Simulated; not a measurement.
# Starting-point dependence of the GW gap of GaS (P6_3/mmc)

Aim: G0W0 for GaS (P6_3/mmc) on several starting functionals, at one mesh, band count and screening cutoff.

Calculated with an electronic-structure code; G0W0 on several functionals, plane waves, PAW.

In doubt: masses and optical values from hybrid runs of this build are listed as unsure (step 5), which bears on the screening that GW takes from such a start.

## Step 1: The structure

The structure is hexagonal, space group P6_3/mmc (No. 194). Conventional cell: a = 3.585 Å, b = 3.585 Å, c = 15.500 Å, α = 90.00°, β = 90.00°, γ = 120.00°. Nearest to Ga lie 3 S at 2.34 Å and 1 Ga at 2.48 Å. S has 3 Ga at 2.34 Å nearest. Farther neighbours and most contacts between anions are not listed.

The cell and positions come from the Crystallography Open Database and are kept as given unless a step says otherwise.

## Step 2: G0W0 on LDA

Now the one-shot GW correction: screening in the RPA, then the self-energy of the levels asked for. This step takes PAW set soft_1 files.

This step: G0W0 on LDA, plane waves, PAW; PAW set soft_1.

The input, input.yaml:

```yaml
crystal:
  lattice:
    - [3.585, 0.0, 0.0]
    - [-1.7925, 3.1047010726, 0.0]
    - [0.0, 0.0, 15.5]
  atoms:
    - { symbol: Ga, position: [0.3333333333, 0.6666666667, 0.17] }
    - { symbol: Ga, position: [0.6666666667, 0.3333333333, 0.67] }
    - { symbol: Ga, position: [0.3333333333, 0.6666666667, 0.33] }
    - { symbol: Ga, position: [0.6666666667, 0.3333333333, 0.83] }
    - { symbol: S, position: [0.3333333333, 0.6666666667, 0.6] }
    - { symbol: S, position: [0.6666666667, 0.3333333333, 0.1] }
    - { symbol: S, position: [0.3333333333, 0.6666666667, 0.9] }
    - { symbol: S, position: [0.6666666667, 0.3333333333, 0.4] }
kpoints:
  mp_grid: { grid: [6, 6, 2] }
hamiltonian:
  xc: lda
  pseudopotentials: { kind: paw, paw: { folder: soft_1 }, xc_functional: pbe }
scf:
  occupations: { method: fixed }
gw:
  n_empty_bands: 391
  ecut_chi: 100
  qp_bands: [v2, c2]
  qp_kpoints: band_edges
  screening: { model: contour_deformation }
```

The run is started by

```bash
$ dft run input.yaml --threads 2 --pin off --max-ram 73728MiB --backend cuda --events-out ev --progress --plain --runs-dir out --devices 1 --max-vram 13GiB
```

Numbers of over 12 decimals in the logs are rounded to 6 here.

Log:

```text
GPUs: using 1 of 1 available (devices: 1).
Engine: dft, x86_64-unknown-linux-gnu
Pseudopotentials: kind: paw
Pseudopotential: Ga, paw, valence charge 13, recommended cutoff 420 eV (normal), soft_1/Ga.paw
Pseudopotential: S, paw, valence charge 6, recommended cutoff 420 eV (normal), soft_1/S.paw
Functional definition: SPW92
  exchange = slater_x
  correlation = pw_c
device memory: the entry about to start is reckoned to put 1.8 GiB on a device that reports 52.4 GiB free (of which the cap on the GPU budget leaves the run 13.0 GiB)
GPU FFT provider: cuFFT
GPU libraries: cuBLAS 13.8.2, cuFFT 12.4.0, cuSOLVER 12.3.4
Crystal: 8 atoms, lattice volume = 172.520 Å³
Basis set: ecut = 420 eV, 3333 PW (Γ)
Bands: 46, of which v1, the nominal top of the filled ones, is band 38 counted from 1 (37 counted from 0)
Symmetry: 24 space group operations
Space group: P63/mmc (ITA 194), of the structure as read, at distance tolerance 5.6e-5 Å
k-points: 14 of 72
Non-local potential: Ga, projectors of the file, l = 0: 2, l = 1: 2, l = 2: 3, l = 3: 1
Non-local potential: S, projectors of the file, l = 0: 2, l = 1: 2, l = 2: 1
PAW form: soft (Blöchl's): semilocal exchange-correlation on the pseudo side does not see the compensation charge
PAW frozen core: Ga, regenerated for the run's functional, and the local potential with it (the file was generated under x = pbe(κ = 0.804, μ = 0.219515), c = pbe(β = 0.066725))
PAW frozen core: S, regenerated for the run's functional, and the local potential with it (the file was generated under x = pbe(κ = 0.804, μ = 0.219515), c = pbe(β = 0.066725))
PAW one-centre angular grid: Ga, 590 points (default); XC on 64 Gauss nodes
PAW one-centre angular grid: S, 110 points (default); XC on 64 Gauss nodes
Initial density: superposition of atomic densities (chi_scale 0.1, normalization cell, long waves kept (reshape's long-wave potential 0.58 eV rms))
Initial wavefunctions: pseudopotential atomic-orbital guess
GPU buffer pool allocated for 62208 grid points (all kernels)
GPU transforms: local potential and band sums: pruned to the plane-wave sphere, on 24×24×108
Functional: x = slater, c = lda
SCF iter   1: F=—  HF=-18313.675684 eV  |F-HF|=—  |Δ(HF+E_count)|=         —  Δρ=4.93e-2  dr2=1.10e1  ethr=3.10e-3  ⟨swp⟩=4.8  Hψ=2222  notcnv=0  defer=78
preconditioner: auto → Resta (q_TF=auto, 2.380 Å⁻¹)  ε∞=3.8  [insulator: Δε(μ)=1.164 eV  Ē_g=14.653 eV  n_scr=52 (ndim 8)  ℏωp=24.6 eV  f_vac=0.013  ε∞_Penn≈3.8]
SCF iter   2: F=—  HF=-18311.549094 eV  |F-HF|=—  |Δ(HF+E_count)|=    2.13e0  Δρ=2.23e-2  dr2=9.07e-1  ethr=3.10e-3  ⟨swp⟩=4.0  Hψ=1535  notcnv=0  defer=65
SCF iter   3: F=—  HF=-18311.228939 eV  |F-HF|=—  |Δ(HF+E_count)|=   3.20e-1  Δρ=9.81e-3  dr2=1.66e-1  ethr=1.19e-3  ⟨swp⟩=3.5  Hψ=1237  notcnv=0  defer=80
SCF iter   4: F=—  HF=-18311.182973 eV  |F-HF|=—  |Δ(HF+E_count)|=   4.60e-2  Δρ=2.83e-3  dr2=1.13e-2  ethr=2.19e-4  ⟨swp⟩=3.0  Hψ=1181  notcnv=0  defer=84
SCF iter   5: F=—  HF=-18311.178308 eV  |F-HF|=—  |Δ(HF+E_count)|=   4.66e-3  Δρ=1.05e-3  dr2=2.29e-3  ethr=1.49e-5  ⟨swp⟩=2.0  Hψ=1160  notcnv=0  defer=84
SCF iter   6: F=—  HF=-18311.178721 eV  |F-HF|=—  |Δ(HF+E_count)|=   4.12e-4  Δρ=2.92e-4  dr2=1.59e-4  ethr=3.02e-6  ⟨swp⟩=2.0  Hψ=1116  notcnv=0  defer=84
SCF iter   7: F=—  HF=-18311.178773 eV  |F-HF|=—  |Δ(HF+E_count)|=   5.18e-5  Δρ=5.19e-5  dr2=5.11e-6  ethr=2.09e-7  ⟨swp⟩=2.3  Hψ=748  notcnv=0  defer=73
SCF iter   8: F=—  HF=-18311.178778 eV  |F-HF|=—  |Δ(HF+E_count)|=   4.93e-6  Δρ=1.14e-5  dr2=2.31e-7  ethr=6.73e-9  ⟨swp⟩=2.1  Hψ=852  notcnv=0  defer=58
SCF iter   9: F=-18311.178778 eV  HF=-18311.178778 eV  |F-HF|=4.24e-9  |Δ(HF+E_count)|=   1.95e-7  Δρ=2.47e-6  dr2=9.18e-9  ethr=1.32e-10  ⟨swp⟩=11.6  Hψ=2766  notcnv=0
SCF 1 converged in 9 iterations: F = -18311.178778 eV  dr2 = 9.18e-9
  greatest PAW one-centre occupation: 0.995 electrons in one spin orbital (limit 2), on the Ga atom at site 3 (counted from 0), in its partial waves of l = 2
device memory: the entry about to start is reckoned to put 2.2 GiB (of the 2.2 GiB reckoned in all, the device holds 0.1 GiB already) on a device that reports 53.0 GiB free (of which the cap on the GPU budget leaves the run 13.0 GiB)
NSCF: frozen V_eff on 14 k-points
the band table was solved once the SCF had ended and its energy, with any forces and stress, was formed, with the checks that follow a solve (2537 applications of the Hamiltonian). They found nothing against the state; the energy, forces and stress were not computed again (output.eigenvalues in the input reference)
device memory: the entry about to start is reckoned to put 3.4 GiB on a device that reports 52.9 GiB free (of which the cap on the GPU budget leaves the run 13.0 GiB)
NSCF: frozen V_eff on 14 k-points
G₀W₀ screening: q 1/14
[... further progress lines ...]
SCF converged after 9 iterations
Free energy (F): -18311.178778 eV
Harris-Foulkes:  -18311.178778 eV  (|F-HF|=4.24e-9)
Internal energy: -18311.178778 eV  (E = F + TS)
E sigma→0 (E₀):  -18311.178778 eV
Fermi energy:    6.098778 eV
--- Per-component energies (eV) ---
  E_band       = -341.478092
  E_kinetic    = 869.917330
  E_local      = -7941.408726  (includes V_loc(G=0)·N_el)
  E_nonlocal   = -223.208775
  E_hartree    = 4594.210456
  E_xc         = -603.386701
  E_vxc        = -555.304183  (∫ρ·V_xc dr)
  E_paw        = -9969.055409  (= ΣΔE_a)
  E_vpaw       = -1679.898143  (= ΣTr[D̂ρ^β])
  E_aug_tail   = -0.000885  (compensation charges beyond the density's cutoff)
  E_ewald      = -5045.772784
  E_core_change = 7.526716  (= ΣΔE_core)
  E_smearing   = -0.000000  (= −TS)
  E_closure    = -0.000000  (closes the sum)
  Σ components = -18311.178778   (vs F -18311.178778, Δ=0.00e0)
--- Band table (eV; the first three rows and the last of 14) ---
  k-point 0: bands = [... 34 lower, 4.5788, 4.6740, 4.6740, 6.0988, 7.5002, 8.2526, 8.7273, 8.9400, ... 4 higher]
  k-point 1: bands = [... 34 lower, 4.6432, 4.6432, 5.3171, 5.3171, 7.9858, 7.9858, 8.8146, 8.8146, ... 4 higher]
  k-point 2: bands = [... 34 lower, 4.1903, 4.3292, 4.9752, 5.8808, 8.6437, 8.9374, 9.0274, 9.3196, ... 4 higher]
  k-point 13: bands = [... 34 lower, 3.5139, 3.5139, 4.2361, 4.2361, 7.9782, 7.9782, 8.9914, 8.9914, ... 4 higher]
--- G₀W₀: contour deformation, 6 samples at zero and on the imaginary axis and 1 off it, 72 q-points, 391 empty bands' worth ---
  eigenvalues of the whole cell's RPA ε∞ on this k-mesh (on a slab, of 1 + 4πα/V) = 5.8731, 7.2756, 7.2756; static W/v taken at q = 0 is 0.140798
  bands read: the sum over 429 bands ends inside a degenerate multiplet in 7 slots, whose members it reads at an even weight; the widest, k=1: bands 429 to 432 (counted from 1) at 1/4 each
  gw.qp_kpoints: band_edges: 11 of 14 stored k-points solved, in 1 pass; an edge of the gap read off the rows below is read off those points alone
    valence top: of the k-points left out ik 9 came nearest to being solved in a further pass, in band 37 (counted from 1, as in the quasiparticle table): it holds the edge there only if its correction is more favourable than any solved in that band by at least 0.823 eV; those differ by 0.091 eV
    conduction bottom: of the k-points left out ik 10 came nearest to being solved in a further pass, in band 39 (counted from 1, as in the quasiparticle table): it holds the edge there only if its correction is more favourable than any solved in that band by at least 0.719 eV; those differ by 0.437 eV
    ik  band        ε_KS         Σx   Σc(E_QP)       V_xc       Z   E_QP_lin       E_QP  E_QP is
     0    37      4.6740   -19.2260     2.0064   -16.7856  0.7554     4.2374     4.2401  root
     0    38      6.0988   -17.4902     1.3645   -15.7230  0.7626     5.6944     5.6960  root
     0    39      7.5002   -10.5746    -3.8227   -15.2164  0.7872     8.3262     8.3193  root
     0    40      8.2526   -10.6518    -4.0255   -15.4987  0.7770     9.0832     9.0740  root
     1    37      5.3171   -16.6188     1.3893   -14.8459  0.7611     4.9314     4.9334  root
     1    38      5.3171   -16.6188     1.3893   -14.8459  0.7611     4.9314     4.9334  root
     1    39      7.9858   -10.9948    -3.8097   -15.5874  0.7795     8.7763     8.7688  root
     1    40      7.9858   -10.9948    -3.8097   -15.5874  0.7795     8.7763     8.7688  root
     2    37      4.9752   -16.3054     1.6376   -14.1956  0.7599     4.4995     4.5030  root
     2    38      5.8808   -17.4077     1.4519   -15.5391  0.7621     5.4621     5.4641  root
     2    39      8.6437   -10.8806    -4.0568   -15.7871  0.7741     9.5034     9.4935  root
     2    40      8.9374   -10.8084    -4.1992   -15.8810  0.7684     9.8230     9.8107  root
     3    37      5.4943   -17.0431     1.5363   -15.0710  0.7611     5.0560     5.0585  root
     3    38      5.4943   -17.0431     1.5363   -15.0710  0.7611     5.0560     5.0585  root
     3    39      8.7763   -10.6527    -4.1011   -15.5968  0.7728     9.6296     9.6193  root
     3    40      8.7763   -10.6527    -4.1011   -15.5968  0.7728     9.6296     9.6193  root
     4    37      4.8682   -16.4709     1.6124   -14.4169  0.7590     4.4237     4.4266  root
     4    38      4.9691   -16.6832     1.5945   -14.6300  0.7611     4.5074     4.5104  root
     4    39      7.7547    -7.5268    -3.7530   -11.8171  0.7943     8.2954     8.2920  root
     4    40      8.1698    -9.6046    -3.9237   -14.3389  0.7828     8.9886     8.9804  root
     5    37      4.9337   -16.6333     1.6115   -14.5735  0.7597     4.4825     4.4855  root
     5    38      4.9337   -16.6333     1.6115   -14.5735  0.7597     4.4825     4.4855  root
     5    39      8.0033    -7.9395    -3.7992   -12.3049  0.7901     8.5735     8.5696  root
     5    40      8.0033    -7.9395    -3.7992   -12.3049  0.7901     8.5735     8.5696  root
[...]
12    37      4.1012   -16.0019     1.6357   -13.9012  0.7618     3.6328     3.6362  root
    12    38      4.1012   -16.0019     1.6357   -13.9012  0.7618     3.6328     3.6362  root
    12    39      7.7359    -6.9175    -3.5600   -10.8904  0.7932     8.1508     8.1488  root
    12    40      8.3029    -7.7263    -3.7016   -11.8619  0.7841     8.7396     8.7370  root
    13    37      4.2361   -16.6978     1.8075   -14.4155  0.7565     3.7577     3.7612  root
    13    38      4.2361   -16.6978     1.8075   -14.4155  0.7565     3.7577     3.7612  root
    13    39      7.9782    -7.2011    -3.6201   -11.2438  0.7899     8.4029     8.4007  root
    13    40      7.9782    -7.2011    -3.6201   -11.2438  0.7899     8.4029     8.4007  root
```

Elapsed: 47 s, on 1 × NVIDIA H100 80GB HBM3 (shared by 6 runs) with 2 threads of AMD EPYC 7R13 (Zen 3), shared host; peak memory 1.8 GiB.

This step gave:

```
bands summed                                 : 429
RPA ε∞ on this mesh (eigenvalues)            : 5.873, 7.276, 7.276
plane waves in the screening matrix          : 367
q-points in the mesh                         : 72
G0W0 gap on the mesh                         : 2.306 eV
k of the valence top                         : 0, 0, 0
k of the conduction bottom                   : 0, -0.5, 0
starting gap on the mesh                     : 1.401 eV
Z at the valence top                         : 0.7626
Z at the conduction bottom                   : 0.7917
least direct G0W0 gap on the computed points : 2.623 eV
```

The gap on the mesh goes from 1.40 eV to 2.31 eV, a correction of +0.90 eV, though a band edge has moved to another state.

## Step 3: G0W0 on PBEsol

The same correction from a different start measures what one shot leaves open.

This step: G0W0 on PBEsol, plane waves, PAW; PAW set soft_1.

input.yaml: that of step 2 with these lines changed.

```diff
@@ -17,3 +17,3 @@
 hamiltonian:
-  xc: lda
+  xc: pbesol
   pseudopotentials: { kind: paw, paw: { folder: soft_1 }, xc_functional: pbe }
```

Log:

```text
GPUs: using 1 of 1 available (devices: 1).
[...]
GPU FFT provider: cuFFT
GPU libraries: cuBLAS 13.8.2, cuFFT 12.4.0, cuSOLVER 12.3.4
Crystal: 8 atoms, lattice volume = 172.520 Å³
Basis set: ecut = 420 eV, 3333 PW (Γ)
Bands: 46, of which v1, the nominal top of the filled ones, is band 38 counted from 1 (37 counted from 0)
Symmetry: 24 space group operations
[...]
k-points: 14 of 72
[...]
GPU buffer pool allocated for 62208 grid points (all kernels)
[...]
SCF iter   1: F=—  HF=-18519.952253 eV  |F-HF|=—  |Δ(HF+E_count)|=         —  Δρ=5.03e-2  dr2=1.06e1  ethr=3.10e-3  ⟨swp⟩=4.8  Hψ=2223  notcnv=0  defer=78
[...]
SCF iter   9: F=-18517.630374 eV  HF=-18517.630374 eV  |F-HF|=4.31e-8  |Δ(HF+E_count)|=   1.03e-6  Δρ=3.30e-6  dr2=2.25e-8  ethr=1.32e-10  ⟨swp⟩=12.0  Hψ=3009  notcnv=0
SCF 1 converged in 9 iterations: F = -18517.630374 eV  dr2 = 2.25e-8
[...]
NSCF: frozen V_eff on 14 k-points
[...]
G₀W₀ screening: q 1/14
[... further progress lines ...]
SCF converged after 9 iterations
Free energy (F): -18517.630374 eV
[...]
Internal energy: -18517.630374 eV  (E = F + TS)
E sigma→0 (E₀):  -18517.630374 eV
Fermi energy:    6.261543 eV
[...]
--- Band table (eV; the first three rows and the last of 14) ---
  k-point 0: bands = [... 34 lower, 4.7652, 4.8328, 4.8328, 6.2615, 7.7979, 8.5154, 8.9743, 9.1883, ... 4 higher]
  k-point 1: bands = [... 34 lower, 4.8023, 4.8023, 5.5075, 5.5075, 8.2568, 8.2568, 9.0621, 9.0621, ... 4 higher]
  k-point 2: bands = [... 34 lower, 4.3512, 4.4888, 5.1579, 6.0466, 8.9190, 9.2007, 9.2545, 9.5399, ... 4 higher]
  k-point 13: bands = [... 34 lower, 3.6879, 3.6879, 4.4128, 4.4128, 8.1568, 8.1568, 9.2592, 9.2592, ... 4 higher]
[...]
0    37      4.8328   -19.2253     2.0562   -16.6003  0.7573     4.2595     4.2640  root
     0    38      6.2615   -17.4785     1.4255   -15.5103  0.7642     5.7158     5.7189  root
     0    39      7.7979   -10.4502    -3.8001   -14.8564  0.7887     8.4075     8.4039  root
     0    40      8.5154   -10.5215    -3.9896   -15.1487  0.7791     9.1581     9.1530  root
     1    37      5.5075   -16.6485     1.4651   -14.6362  0.7627     4.9561     4.9603  root
     1    38      5.5075   -16.6485     1.4651   -14.6362  0.7627     4.9561     4.9603  root
     1    39      8.2568   -10.8364    -3.7962   -15.2290  0.7815     8.8572     8.8532  root
     1    40      8.2568   -10.8364    -3.7962   -15.2290  0.7815     8.8572     8.8532  root
[...]
13    37      4.4128   -16.6151     1.8361   -14.1499  0.7589     3.7775     3.7837  root
    13    38      4.4128   -16.6151     1.8361   -14.1499  0.7589     3.7775     3.7837  root
    13    39      8.1568    -7.2119    -3.5642   -11.0661  0.7912     8.4477     8.4468  root
    13    40      8.1568    -7.2119    -3.5642   -11.0661  0.7912     8.4477     8.4468  root
```

The job ended after 41 s (1 × NVIDIA H100 80GB HBM3 (shared by 6 runs) with 2 threads; peak memory 1.8 GiB; 59 s of CPU time).

Numbers from this step:

* bands summed: 429
* RPA ε∞ on this mesh (eigenvalues): 5.574, 7.101, 7.101
* plane waves in the screening matrix: 367
* q-points in the mesh: 72
* G0W0 gap on the mesh: 2.330 eV
* k of the valence top: 0, 0, 0
* k of the conduction bottom: 0, -0.5, 0
* starting gap on the mesh: 1.462 eV
* Z at the valence top: 0.7642
* Z at the conduction bottom: 0.7930
* least direct G0W0 gap on the computed points: 2.685 eV

Against the run with 6×6×2 mesh, 391 empty bands, screening to 100 eV, PAW set soft_1 files on LDA, the gap moves by +0.02 eV, while the start moved by +0.06 eV.

## Step 4: G0W0 on PBE

This step: G0W0 on PBE, plane waves, PAW; PAW set soft_1.

input.yaml: that of step 3 with these lines changed.

```diff
@@ -17,4 +17,4 @@
 hamiltonian:
-  xc: pbesol
-  pseudopotentials: { kind: paw, paw: { folder: soft_1 }, xc_functional: pbe }
+  xc: pbe
+  pseudopotentials: { kind: paw, paw: { folder: soft_1 } }
 scf:
```

Log:

```text
GPUs: using 1 of 1 available (devices: 1).
[...]
GPU FFT provider: cuFFT
GPU libraries: cuBLAS 13.8.2, cuFFT 12.4.0, cuSOLVER 12.3.4
Crystal: 8 atoms, lattice volume = 172.520 Å³
Basis set: ecut = 420 eV, 3333 PW (Γ)
Bands: 46, of which v1, the nominal top of the filled ones, is band 38 counted from 1 (37 counted from 0)
Symmetry: 24 space group operations
[...]
k-points: 14 of 72
[...]
1    40      8.4352   -10.8170    -3.7898   -15.1428  0.7831     8.9743     8.9712  root
[...]
13    37      4.5164   -16.6470     1.8567   -14.0949  0.7606     3.8134     3.8210  root
    13    38      4.5164   -16.6470     1.8567   -14.0949  0.7606     3.8134     3.8210  root
    13    39      8.3502    -7.2154    -3.5318   -10.9153  0.7925     8.5187     8.5184  root
    13    40      8.3502    -7.2154    -3.5318   -10.9153  0.7925     8.5187     8.5184  root
[key lines of the parts left out:]
SCF converged after 9 iterations
Free energy (F): -18745.475861 eV
Fermi energy:    6.350155 eV
```

The job ended after 55 s (1 × NVIDIA H100 80GB HBM3 (shared by 6 runs) with 2 threads; peak memory 1.8 GiB).

This step gave:

* bands summed: 429
* RPA ε∞ on this mesh (eigenvalues): 5.325, 6.824, 6.824
* plane waves in the screening matrix: 367
* G0W0 gap on the mesh: 2.348 eV
* k of the valence top: 0, 0, 0
* k of the conduction bottom: 0, -0.5, 0
* starting gap on the mesh: 1.576 eV
* least direct G0W0 gap on the computed points: 2.738 eV

Against the run with 6×6×2 mesh, 391 empty bands, screening to 100 eV, PAW set soft_1 files on PBEsol, the gap moves by +0.017 eV, while the start moved by +0.11 eV.

## Step 5: G0W0 on HSE06

This step: G0W0 on HSE06, plane waves, PAW; PAW set soft_1.

input.yaml: that of step 4 with these lines changed.

```diff
@@ -17,3 +17,3 @@
 hamiltonian:
-  xc: pbe
+  xc: hse06
   pseudopotentials: { kind: paw, paw: { folder: soft_1 } }
```

Log:

```text
GPUs: using 1 of 1 available (devices: 1).
[...]
davidson cushion auto → on  (no smearing: the cushion is to keep the highest requested band from converging to the state above it; pin scf.eigensolver.cushion to override)
[...]
GPU FFT provider: cuFFT
GPU libraries: cuBLAS 13.8.2, cuFFT 12.4.0, cuSOLVER 12.3.4
Crystal: 8 atoms, lattice volume = 172.520 Å³
Basis set: ecut = 420 eV, 3333 PW (Γ)
[...]
1    39      8.9121   -10.2624    -3.7703   -14.3648  0.8093     9.2450     9.2441  root
     1    40      8.9121   -10.2624    -3.7703   -14.3648  0.8093     9.2450     9.2441  root
[...]
13    37      3.8959   -16.4296     1.6350   -14.4512  0.7910     3.5513     3.5526  root
    13    38      3.8959   -16.4296     1.6350   -14.4512  0.7910     3.5513     3.5526  root
    13    39      8.5337    -6.8208    -3.4206   -10.3487  0.8170     8.6411     8.6410  root
    13    40      8.5337    -6.8208    -3.4206   -10.3487  0.8170     8.6411     8.6410  root
[key lines of the parts left out:]
Free energy (F): -18749.849589 eV
Fermi energy:    5.849727 eV
```

It took 91 s on 1 × NVIDIA H100 80GB HBM3 (shared by 6 runs) with 2 threads; peak memory 2.4 GiB; 1.9 min of CPU time.

Numbers from this step:

| Quantity | Value |
| --- | --- |
| bands summed | 429 |
| RPA ε∞ on this mesh (eigenvalues) | 4.340, 5.447, 5.447 |
| plane waves in the screening matrix | 367 |
| G0W0 gap on the mesh | 2.685 eV |
| k of the valence top | 0, 0, 0 |
| k of the conduction bottom | 0, -0.5, 0 |
| starting gap on the mesh | 2.276 eV |
| least direct G0W0 gap on the computed points | 3.213 eV |

Against the run with 6×6×2 mesh, 391 empty bands, screening to 100 eV, PAW set soft_1 files on PBE, the gap moves by +0.34 eV, while the start moved by +0.70 eV.

(Part 1 of 2 ends here.)

[Paths, hosts, dates, memory and timing lines, banners, echoed tables and standing remarks are left out of the program output.]

[Logs are printed without paths, hosts, clocks, repeated set-up lines and the standing remarks that a program may print on its own settings, such as how far it seeks lower states.]

[Runs of the session that timed out or met a known fault of the program may be left out.]

[Cells called generated may have been cut or substituted from an entry of the Crystallography Open Database or the Materials Project.]

[Hosts, paths, dates, database ids (printed as entryN), source tags and the programs' standing remarks are cut or masked in the printed files.]
